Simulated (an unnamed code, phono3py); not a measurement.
# CaO (Lime, Fm-3m): lattice thermal conductivity, part 3 of 4

Wanted: κ(T), lifetimes and mean free paths for CaO (Lime).

Experimental results on record:
- thermal conductivity 27 W/m/K near room temperature (given in “Combining the AFLOW GIBBS and Elastic Libraries to efficiently and robustly screen thermo-mechanical properties of solids”, 2017, arXiv:1611.05714)
- thermal conductivity 27 W/m/K near room temperature (given in “Predicting the lattice thermal conductivity of solids by solving the Boltzmann transport equation: AFLOW - AAPL an automated, accurate and efficient framework”, 2017, arXiv:1611.05481)

unnamed code; DFT LDA, scalar-relativistic, plane waves, PAW.

So far, κ at 300 K (relaxation time) (W/m/K): step 6 (third-order constants on small settings) 172. The relaxed cell has a = 4.708 Å (conventional setting).

## 7. Third-order constants and the Boltzmann equation, third order supercell 3×3×3, pair cutoff 3.479 Å

Pairs of atoms inside the cutoff are displaced in a supercell, the forces give the cubic constants, and these give the three-phonon rates of the Boltzmann equation.

input.yaml

```yaml
crystal:
  lattice:
    - [0.0, 2.3539509344, 2.3539509344]
    - [2.3539509344, 0.0, 2.3539509344]
    - [2.3539509344, 2.3539509344, 0.0]
  atoms:
    - { symbol: Ca, position: [0.0, 0.0, 0.0] }
    - { symbol: O, position: [0.5, 0.5, 0.5] }
kpoints:
  mp_grid: { grid: [6, 6, 6] }
hamiltonian:
  xc: lda
scf:
  occupations: { method: fixed }
output:
  eigenvalues: true
phonons:
  method: fd
  dielectric: true
  qmesh: [6, 6, 6]
  temperatures: { t_max: 1000, t_step: 50 }
  qpath:
    path:
      - [[0.0, 0.0, 0.0], [0.5, 0.0, 0.5], [0.625, 0.25, 0.625]]
      - [[0.375, 0.375, 0.75], [0.0, 0.0, 0.0], [0.5, 0.5, 0.5], [0.5, 0.25, 0.75], [0.5, 0.0, 0.5]]
    npoints: 10
  third_order: { supercell: [3, 3, 3], pair_cutoff: 3.479 }
  lattice_thermal_conductivity:
    qmesh: [23, 23, 23]
    temperatures: [100.0, 150.0, 200.0, 300.0, 400.0, 500.0, 600.0, 800.0]
    isotope_mass_variance:
      - { species: Ca, variance: 0.0002976 }
      - { species: O, variance: 3.359e-05 }
    solution: relaxation_time
```

Command:

```console
$ dft run input.yaml --threads 4 --pin off --max-ram 16384MiB --backend cpu --events-out ev --progress --plain --runs-dir out
```

Numbers of over 12 decimals in the logs are rounded to 6 here.

Output:

```text
[...]
Crystal: 12 atoms, lattice volume = 156.521 Å³
Basis set: ecut = 420 eV, 3071 PW (Γ), FFT grids on a1, −a1+a2+a3, −a1+a3
Bands: 60, of which v1, the nominal top of the filled ones, is band 48 counted from 1 (47 counted from 0)
Symmetry: 24 space group operations
k-points: 16 of 36
[...]
SCF iter   1: F=—  HF=-13989.838109 eV  |F-HF|=—  |Δ(HF+E_count)|=         —  Δρ=1.62e-8  dr2=3.55e-13  ethr=1.00e-12  ⟨swp⟩=3.0  Hψ=2433  notcnv=0
[...]
SCF iter   2: F=-13989.838109 eV  HF=-13989.838109 eV  |F-HF|=0.00e0  |Δ(HF+E_count)|=  1.82e-12  Δρ=7.10e-9  dr2=6.13e-14  ethr=1.00e-12  ⟨swp⟩=2.0  Hψ=1792  notcnv=0
SCF 1 converged in 2 iterations: F = -13989.838109 eV  dr2 = 6.13e-14
[...]
Crystal: 2 atoms, lattice volume = 26.087 Å³
Basis set: ecut = 420 eV, 531 PW (Γ), exchange–correlation on 48×48×48 points (8 copies of the dense FFT grid, shifted against one another)
Bands: 12, of which v1, the nominal top of the filled ones, is band 8 counted from 1 (7 counted from 0)
Symmetry: 48 space group operations
k-points: 30 of 216 (irreducible under 8 space group operations, time reversal used)
[...]
SCF iter   3: F=-2331.639686 eV  HF=-2331.639686 eV  |F-HF|=4.73e-11  |Δ(HF+E_count)|=  9.19e-11  Δρ=8.59e-7  dr2=7.51e-11  ethr=1.00e-12  ⟨swp⟩=3.0  Hψ=1749  notcnv=0
SCF 2 converged in 3 iterations: F = -2331.639686 eV  dr2 = 7.51e-11
[...]
Symmetry: 2 space group operations
k-points: 16 of 36 (time reversal used)
[...]
SCF iter   8: F=-13989.838077 eV  HF=-13989.838077 eV  |F-HF|=1.82e-12  |Δ(HF+E_count)|=  1.82e-11  Δρ=5.64e-8  dr2=4.02e-12  ethr=1.00e-12  ⟨swp⟩=4.1  Hψ=3673  notcnv=0
SCF 3 converged in 8 iterations: F = -13989.838077 eV  dr2 = 4.02e-12
[...]
Symmetry: 1 space group operations
k-points: 20 of 36 (time reversal used)
[...]
SCF iter   8: F=-13989.838083 eV  HF=-13989.838083 eV  |F-HF|=1.82e-12  |Δ(HF+E_count)|=  2.00e-11  Δρ=6.52e-8  dr2=5.74e-12  ethr=1.00e-12  ⟨swp⟩=4.0  Hψ=4527  notcnv=0
SCF 4 converged in 8 iterations: F = -13989.838083 eV  dr2 = 5.74e-12
[...]
SCF iter   7: F=-13989.838085 eV  HF=-13989.838085 eV  |F-HF|=3.64e-12  |Δ(HF+E_count)|=  1.82e-12  Δρ=4.71e-8  dr2=2.83e-12  ethr=1.00e-12  ⟨swp⟩=4.6  Hψ=3855  notcnv=0
SCF 5 converged in 7 iterations: F = -13989.838085 eV  dr2 = 2.83e-12
[...]
SCF iter   4: F=-13989.838085 eV  HF=-13989.838085 eV  |F-HF|=1.82e-12  |Δ(HF+E_count)|=  1.82e-12  Δρ=2.05e-8  dr2=7.26e-13  ethr=1.00e-12  ⟨swp⟩=4.0  Hψ=3696  notcnv=0
SCF 6 converged in 4 iterations: F = -13989.838085 eV  dr2 = 7.26e-13
[...]
SCF iter   7: F=-13989.838088 eV  HF=-13989.838088 eV  |F-HF|=3.64e-12  |Δ(HF+E_count)|=  1.27e-11  Δρ=4.36e-8  dr2=2.38e-12  ethr=1.00e-12  ⟨swp⟩=5.0  Hψ=4418  notcnv=0
SCF 7 converged in 7 iterations: F = -13989.838088 eV  dr2 = 2.38e-12
[...]
SCF iter   4: F=-13989.838088 eV  HF=-13989.838088 eV  |F-HF|=5.46e-12  |Δ(HF+E_count)|=  3.64e-12  Δρ=1.94e-8  dr2=4.87e-13  ethr=1.00e-12  ⟨swp⟩=5.0  Hψ=4397  notcnv=0
SCF 8 converged in 4 iterations: F = -13989.838088 eV  dr2 = 4.87e-13
Basis set: ecut = 420 eV, 3077 PW (Γ), FFT grids on a1, a2, −3a1−3a2+a3
SCF iter   1: F=—  HF=-13989.838108 eV  |F-HF|=—  |Δ(HF+E_count)|=         —  Δρ=2.26e-8  dr2=6.46e-13  ethr=1.00e-12  ⟨swp⟩=3.0  Hψ=2383  notcnv=0
[...]
SCF 9 converged in 2 iterations: F = -13989.838108 eV  dr2 = 1.32e-13
[...]
SCF 10 converged in 8 iterations: F = -13989.838080 eV  dr2 = 2.11e-12
[...]
SCF 11 converged in 8 iterations: F = -13989.838086 eV  dr2 = 4.70e-13
Basis set: ecut = 420 eV, 3065 PW (Γ), FFT grids on a1, a1+a2, 2a1+a3
k-points: 15 of 36
[...]
SCF 12 converged in 2 iterations: F = -13989.838111 eV  dr2 = 3.75e-14
[...]
SCF 13 converged in 8 iterations: F = -13989.838081 eV  dr2 = 2.53e-12
k-points: 15 of 36 (time reversal used)
[...]
SCF 14 converged in 8 iterations: F = -13989.838081 eV  dr2 = 3.32e-12
[...]
SCF 15 converged in 7 iterations: F = -13989.838088 eV  dr2 = 2.20e-12
[...]
SCF 16 converged in 4 iterations: F = -13989.838088 eV  dr2 = 5.75e-13
[...]
SCF 17 converged in 7 iterations: F = -13989.838088 eV  dr2 = 1.90e-12
[...]
SCF 18 converged in 4 iterations: F = -13989.838088 eV  dr2 = 5.88e-13
Basis set: ecut = 420 eV, 3079 PW (Γ), FFT grids on a1, 2a1+a2−a3, −a1+a3
k-points: 13 of 36
[...]
SCF 19 converged in 2 iterations: F = -13989.838111 eV  dr2 = 6.02e-14
k-points: 13 of 36 (time reversal used)
[...]
SCF 20 converged in 8 iterations: F = -13989.838077 eV  dr2 = 2.02e-12
[...]
SCF 21 converged in 8 iterations: F = -13989.838085 eV  dr2 = 1.55e-12
[...]
SCF 22 converged in 7 iterations: F = -13989.838085 eV  dr2 = 2.48e-12
[...]
SCF 23 converged in 8 iterations: F = -13989.838090 eV  dr2 = 6.83e-13
Basis set: ecut = 420 eV, 3083 PW (Γ), FFT grids on a1, a2, −a1+a2+a3
[...]
SCF 24 converged in 2 iterations: F = -13989.838110 eV  dr2 = 6.18e-14
[...]
SCF 25 converged in 8 iterations: F = -13989.838078 eV  dr2 = 3.15e-12
[...]
SCF 26 converged in 8 iterations: F = -13989.838084 eV  dr2 = 3.81e-12
[...]
SCF 27 converged in 7 iterations: F = -13989.838085 eV  dr2 = 6.04e-12
[...]
SCF 28 converged in 4 iterations: F = -13989.838085 eV  dr2 = 9.01e-13
[...]
SCF 29 converged in 7 iterations: F = -13989.838089 eV  dr2 = 1.05e-12
[...]
Basis set: ecut = 420 eV, 3059 PW (Γ), FFT grids on a1, −a1+a2−a3, a3
[...]
SCF 38 converged in 2 iterations: F = -13989.838110 eV  dr2 = 3.24e-14
[...]
SCF 39 converged in 9 iterations: F = -13989.838080 eV  dr2 = 8.14e-13
[...]
SCF 40 converged in 8 iterations: F = -13989.838082 eV  dr2 = 1.54e-12
[...]
Basis set: ecut = 420 eV, 3059 PW (Γ), FFT grids on a1, a1+a2, 2a1+a3
k-points: 12 of 36
[...]
Basis set: ecut = 420 eV, 3079 PW (Γ), FFT grids on a1, a2, −3a1+3a2+a3
Symmetry: 96 space group operations
k-points: 10 of 36
[...]
Basis set: ecut = 420 eV, 3103 PW (Γ), FFT grids on a1, a2, −2a1−2a2+a3
Symmetry: 72 space group operations
k-points: 7 of 36
[...]
Crystal: 54 atoms, lattice volume = 704.346 Å³
Basis set: ecut = 420 eV, 13803 PW (Γ)
Bands: 270, of which v1, the nominal top of the filled ones, is band 216 counted from 1 (215 counted from 0)
Symmetry: 324 space group operations
k-points: 4 of 8
[...]
Symmetry: 6 space group operations
[...]
k-points: 6 of 8
[...]
k-points: 8
[...]
SCF 92 converged in 8 iterations: F = -62954.264730 eV  dr2 = 1.03e-10
[...]
SCF 93 converged in 8 iterations: F = -62954.264007 eV  dr2 = 1.09e-10
[...]
SCF iter   8: F=-62954.264038 eV  HF=-62954.264038 eV  |F-HF|=3.64e-11  |Δ(HF+E_count)|=  6.11e-10  Δρ=2.96e-7  dr2=5.08e-10  ethr=1.00e-12  ⟨swp⟩=2.2  Hψ=4978  notcnv=0
SCF 94 converged in 8 iterations: F = -62954.264038 eV  dr2 = 5.08e-10
[...]
SCF iter   8: F=-62954.264166 eV  HF=-62954.264166 eV  |F-HF|=0.00e0  |Δ(HF+E_count)|=  8.88e-10  Δρ=3.18e-7  dr2=5.54e-10  ethr=1.00e-12  ⟨swp⟩=2.5  Hψ=6777  notcnv=0
SCF 95 converged in 8 iterations: F = -62954.264166 eV  dr2 = 5.54e-10
[...]
SCF iter   8: F=-62954.263097 eV  HF=-62954.263097 eV  |F-HF|=5.82e-11  |Δ(HF+E_count)|=   1.03e-9  Δρ=3.14e-7  dr2=5.89e-10  ethr=1.00e-12  ⟨swp⟩=2.5  Hψ=6784  notcnv=0
SCF 96 converged in 8 iterations: F = -62954.263097 eV  dr2 = 5.89e-10
[...]
SCF iter   8: F=-62954.262966 eV  HF=-62954.262966 eV  |F-HF|=2.91e-11  |Δ(HF+E_count)|=  2.69e-10  Δρ=2.97e-7  dr2=4.77e-10  ethr=1.00e-12  ⟨swp⟩=2.5  Hψ=5031  notcnv=0
SCF 97 converged in 8 iterations: F = -62954.262966 eV  dr2 = 4.77e-10
[...]
SCF iter   8: F=-62954.264472 eV  HF=-62954.264472 eV  |F-HF|=5.82e-11  |Δ(HF+E_count)|=   2.23e-9  Δρ=1.59e-7  dr2=1.13e-10  ethr=1.00e-12  ⟨swp⟩=2.5  Hψ=6730  notcnv=0
SCF 98 converged in 8 iterations: F = -62954.264472 eV  dr2 = 1.13e-10
[...]
SCF iter   8: F=-62954.264333 eV  HF=-62954.264333 eV  |F-HF|=2.18e-11  |Δ(HF+E_count)|=   1.99e-9  Δρ=1.56e-7  dr2=1.04e-10  ethr=1.00e-12  ⟨swp⟩=2.4  Hψ=6752  notcnv=0
SCF 99 converged in 8 iterations: F = -62954.264333 eV  dr2 = 1.04e-10
[...]
SCF iter   8: F=-62954.264340 eV  HF=-62954.264340 eV  |F-HF|=3.64e-11  |Δ(HF+E_count)|=   1.94e-9  Δρ=1.56e-7  dr2=1.03e-10  ethr=1.00e-12  ⟨swp⟩=2.6  Hψ=6807  notcnv=0
SCF 100 converged in 8 iterations: F = -62954.264340 eV  dr2 = 1.03e-10
[...]
SCF iter   8: F=-62954.264884 eV  HF=-62954.264884 eV  |F-HF|=6.55e-11  |Δ(HF+E_count)|=   2.31e-9  Δρ=1.61e-7  dr2=1.04e-10  ethr=1.00e-12  ⟨swp⟩=2.4  Hψ=6704  notcnv=0
SCF 101 converged in 8 iterations: F = -62954.264884 eV  dr2 = 1.04e-10
[...]
SCF iter   8: F=-62954.264865 eV  HF=-62954.264865 eV  |F-HF|=5.09e-11  |Δ(HF+E_count)|=   2.24e-9  Δρ=1.63e-7  dr2=1.07e-10  ethr=1.00e-12  ⟨swp⟩=2.5  Hψ=6745  notcnv=0
SCF 102 converged in 8 iterations: F = -62954.264865 eV  dr2 = 1.07e-10
[...]
SCF iter   8: F=-62954.264739 eV  HF=-62954.264739 eV  |F-HF|=2.91e-11  |Δ(HF+E_count)|=   2.15e-9  Δρ=1.62e-7  dr2=1.14e-10  ethr=1.00e-12  ⟨swp⟩=2.5  Hψ=6765  notcnv=0
SCF 103 converged in 8 iterations: F = -62954.264739 eV  dr2 = 1.14e-10
SCF converged after 2 iterations
Free energy (F): -13989.838109 eV
[...]
Internal energy: -13989.838109 eV  (E = F + TS)
E sigma→0 (E₀):  -13989.838109 eV
Fermi energy:    7.995231 eV
[...]
--- Band table (eV; the first three rows and the last of 16) ---
  k-point 0: bands = [... 44 lower, 7.6382, 7.9952, 7.9952, 7.9952, 11.4453, 13.0831, 14.2647, 14.2647, ... 8 higher]
  k-point 1: bands = [... 44 lower, 7.6381, 7.6381, 7.7991, 7.7991, 11.9763, 13.3228, 14.0443, 14.0732, ... 8 higher]
  k-point 2: bands = [... 44 lower, 7.5989, 7.5989, 7.5989, 7.5989, 12.3819, 12.3819, 14.1188, 14.1188, ... 8 higher]
  k-point 15: bands = [... 44 lower, 7.1733, 7.1733, 7.2242, 7.2242, 12.9724, 12.9724, 13.3793, 13.3793, ... 8 higher]
--- Phonons: 41 displaced members + 10 references (amplitude of the first 0.0025 Å, Σ member SCF iterations 280) ---
  ASR residual: 3.594e-4 → 0.000e0 eV/Å²; symmetrization residual: 1.626e-4 eV/Å²
  largest component of a force at the reference: 3.5e-23 eV/Å
  ASR residual per site (eV/Å²): 6.81e-5 3.59e-4
  Γ frequencies (cm⁻¹): 0.00 0.00 0.00 290.09 290.09 290.09
[...]
ε∞ (high-frequency dielectric tensor):
        3.870108    -0.000000     0.000000
        0.000000     3.870108    -0.000000
        0.000000    -0.000000     3.870108
[...]
Born effective charges Z* (e; rows j = field, columns β = displacement):
    site 0:
         2.37507    0.00000   -0.00000
        -0.00000    2.37507    0.00000
         0.00000   -0.00000    2.37507
    site 1:
        -2.37507   -0.00000    0.00000
         0.00000   -2.37507   -0.00000
         0.00000    0.00000   -2.37507
  Z* charge neutrality: 1.152e-5 e pre-enforcement
[...]
optical modes at Γ without the LO–TO term, one row a degenerate level:
      ω (cm⁻¹)  modes    IR ((D/Å)²/amu)
        290.09      3            34.1447
  optical modes at Γ + LO–TO along q̂ = [1.0000, 0.0000, 0.0000]:
      ω (cm⁻¹)  modes    IR ((D/Å)²/amu)
        290.09      2            22.7632
        569.74      1            11.3816
  optical modes at Γ + LO–TO along q̂ = [0.0000, 1.0000, 0.0000]:
      ω (cm⁻¹)  modes    IR ((D/Å)²/amu)
        290.09      2            22.7632
        569.74      1            11.3816
  optical modes at Γ + LO–TO along q̂ = [0.0000, 0.0000, 1.0000]:
      ω (cm⁻¹)  modes    IR ((D/Å)²/amu)
        290.09      2            22.7632
        569.74      1            11.3816
--- Phonons (by wavevector): 16 wavevectors in 10 supercells ---
  supercell 1 (6 cells, vectors [1, 0, 0], [0, 3, -3], [0, 0, 2] in multiples of the cell's): 6 displaced members by 0.0025 Å; free energy -13989.838109 eV; taken off its force constants: by the sum rule 1.2e-4, by the symmetrisation 4.9e-5 eV/Å²
[...]
q = [0.0000, 0.0000, 0.0000] (star 1, supercell 1; hermiticity 2.70e-18, symmetrization 1.55e-6): -0.00 -0.00 0.00 290.09 290.09 290.09
[...]
joined force constants: q→R imaginary residual 4.51e-19
[...]
T (K)   relaxation time
      100.00          150.6954
      150.00           80.4643
      200.00           56.9191
      300.00           36.9806
      400.00           27.7084
      500.00           22.2458
      600.00           18.6225
      800.00           14.0982
```

Wall time 19 min (4 threads of Arm Neoverse V1, shared host); peak memory 4 GiB; 76 min of CPU time.

This step gave:

| Quantity | Value |
| --- | --- |
| zero-point energy | 0.1118 eV/cell |
| Debye temperature from the second moment | 587 K |
| κ at 300 K (relaxation time) | 36.98 W/m/K |
| mean free path at half of κ | 37 nm |
| share of κ above the three lowest branches | 0.078 |
| third-order blocks | 350 |
| periodic aliases dropped | 24 |
| largest relative sum-rule correction | 0.1284 |
| displaced cells, third order | 50 |

LO-TO term included. Phonon branches along the path, in cm⁻¹:

```csv
point,branch 1,branch 2,branch 3,branch 4,branch 5,branch 6
Γ,0,0,0,290,290,570
halfway,147,147,248,306,306,495
X,205,205,311,314,314,393
halfway,208,231,307,316,338,387
U,210,281,294,319,370,386
jump to K,210,281,294,319,370,386
halfway,159,174,264,316,317,519
Γ,0,0,0,290,290,570
halfway,137,137,238,309,309,546
L,189,189,324,324,384,486
halfway,206,236,325,336,347,444
W,251,276,276,353,353,372
halfway,230,231,303,326,346,381
X,205,205,311,314,314,393
```

The phonon branches as a text plot (rows in cm⁻¹):

```
    558 |***                      **********
    534 |   *                    *          **
    510 |    **                 *             **
    487 |      *               *                ****
    463 |       *            **                     **
    439 |        *          *                         **
    415 |         **       *                            *
    392 |           ***** *                      **      *    ***
    368 |               ****                    *  ***    ****
    344 |              *    ***                *     **********
    320 |       ******************          *************    ****
    297 |******* ***   *****   * ***********                ***
    273 |       *        ***    *            *           ***
    249 |      *        *   *               *          *******
    226 |              *     **  *                   ** *    **
    202 |    **   **************           *      ******       **
    178 |   *   **             ** **          *****
    154 |      *                *         *  *
    131 |    **                  *  *       *
    107 |  **                     **     * *
     83 |                           *     *
     59 | **                         *  **
     36 | *                          *  *
     12 |*                            **
         Γ           X  U|K            Γ         L        W     X
```

Lattice thermal conductivity, RTA xx against temperature:

```csv
temperature (K),"lattice thermal conductivity, RTA xx (W/m/K)"
100,151
150,80.5
200,56.9
300,37.0
400,27.7
500,22.2
600,18.6
800,14.1
```

The modes has structure finer than the step of the table below, so its rows give means over 20 cm⁻¹, whole bins alone (the curve runs from -10 to 596 cm⁻¹). Peaks (cm⁻¹: height): Ca 199.5: 0.0266, 306.2: 0.0234; O 321.5: 0.0660.

Phonopy on the run's constants, 21x21x21 mesh, Gaussian sigma 4.3 cm⁻¹. The modes by wavenumber; means over each step; values in 1/cm⁻¹/cell:

```csv
wavenumber (cm⁻¹),Ca,O
0,1.1e-5,3.8e-6
20,5.0e-5,1.9e-5
40,1.9e-4,7.1e-5
60,4.5e-4,1.6e-4
80,9.1e-4,3.1e-4
100,0.00156,4.7e-4
120,0.00266,7.1e-4
140,0.00430,9.3e-4
160,0.00745,0.00124
180,0.0148,0.00146
200,0.0255,0.00175
220,0.0181,0.00130
240,0.0115,8.2e-4
260,0.00875,7.2e-4
280,0.00641,0.00117
300,0.0175,0.0121
320,0.0147,0.0518
340,0.00542,0.0237
360,0.00294,0.00705
380,9.9e-4,0.00339
400,2.2e-4,0.00536
420,3.0e-4,0.00560
440,4.3e-4,0.00597
460,6.4e-4,0.00626
480,8.7e-4,0.00626
500,0.00100,0.00449
520,9.7e-4,0.00326
540,8.2e-4,0.00238
560,4.8e-4,0.00127
580,2.5e-5,6.3e-5
```

Distinct triplets, nearest first. Third order norms, by row:

```csv
sites,side 1 (Å),side 2 (Å),side 3 (Å),norm of the 27 components (eV/Å³)
Ca-Ca-Ca,0,0,0,0
O-O-O,0,0,0,0
Ca-O-O,0,2.35,2.35,14.67
Ca-O-Ca,0,2.35,2.35,15.99
Ca-O-O,2.35,2.35,3.33,0.689
Ca-O-Ca,2.35,2.35,3.33,0.466
Ca-Ca-Ca,0,3.33,3.33,3.583
Ca-Ca-Ca,3.33,3.33,3.33,0.136
O-O-O,0,3.33,3.33,1.443
O-O-O,3.33,3.33,3.33,0.187
```

Born charge (rows field, columns displacement) (e), principal values of the symmetric part by kind of site:

```csv
atom,atoms with these values,low,middle,high,mean
Ca1,1,2.38,2.38,2.38,2.38
O2,1,-2.38,-2.38,-2.38,-2.38
```

In full for O2:

```
-2.38  0.00  0.00
 0.00 -2.38  0.00
 0.00  0.00 -2.38
```

RTA, 300 K. Kappa by branch, by row:

```csv
branch (by rank),mean frequency (THz),mean rms speed (km/s),median lifetime (ps),share of kappa
1,5.6,2.1,3.34,0.282
2,6.25,3.18,4.4,0.329
3,8.75,2.53,2.97,0.311
4,9.62,0.97,1.83,0.011
5,10.02,1.63,2.35,0.039
6,13.84,3.2,0.445,0.027
```

Table of spectral kappa at 300 K, relaxation time (W/m/K/THz) by frequency; read off at these points:

```csv
frequency (THz),"spectral kappa at 300 K, relaxation time (W/m/K/THz)"
0.25,0
1.25,7.61
1.75,5.72
2.75,3.06
3.25,2.59
4.25,2.55
5.25,4.05
5.75,4.05
6.25,4.64
6.75,4.61
7.75,3.60
8.25,3.28
9.25,2.09
9.75,1.53
10.75,0.919
11.75,0.417
12.25,0.371
13.25,0.305
14.25,0.106
14.75,0.0603
15.75,0.0144
16.25,0.0129
17.25,5.8e-5
```

Relaxation-time solution. Share of κ carried by shorter paths against mean free path:

```csv
mean free path (nm),100 K,300 K,800 K
0.316,0,0,0.002
0.464,0,0.001,0.005
0.681,0,0.001,0.01
1,0,0.002,0.021
1.47,0,0.005,0.039
2.15,0,0.011,0.072
3.16,0,0.022,0.135
4.64,0,0.04,0.205
6.81,0.001,0.078,0.298
10,0.003,0.14,0.424
14.7,0.007,0.212,0.561
21.5,0.012,0.309,0.659
31.6,0.021,0.46,0.726
46.4,0.044,0.564,0.743
68.1,0.092,0.653,0.765
100,0.159,0.696,0.799
147,0.231,0.715,0.821
215,0.308,0.736,0.847
316,0.373,0.775,0.87
464,0.411,0.812,0.87
681,0.439,0.838,0.941
1000,0.482,0.854,0.941
1470,0.537,0.854,1
2150,0.599,0.935,1
3160,0.635,1,1
4640,0.735,1,1
6810,0.751,1,1
10000,0.751,1,1
14700,0.837,1,1
21500,1,1,1
```

(Part 3 of 4 ends here.)

[Logs are printed without paths, hosts, clocks, repeated set-up lines and the standing remarks that a program may print on its own settings, such as how far it seeks lower states.]

[Hosts, paths, dates, database ids (printed as entryN), source tags and the programs' standing remarks are cut or masked in the printed files.]

[A step with changed settings may run another functional than the one named; its input shows which.]
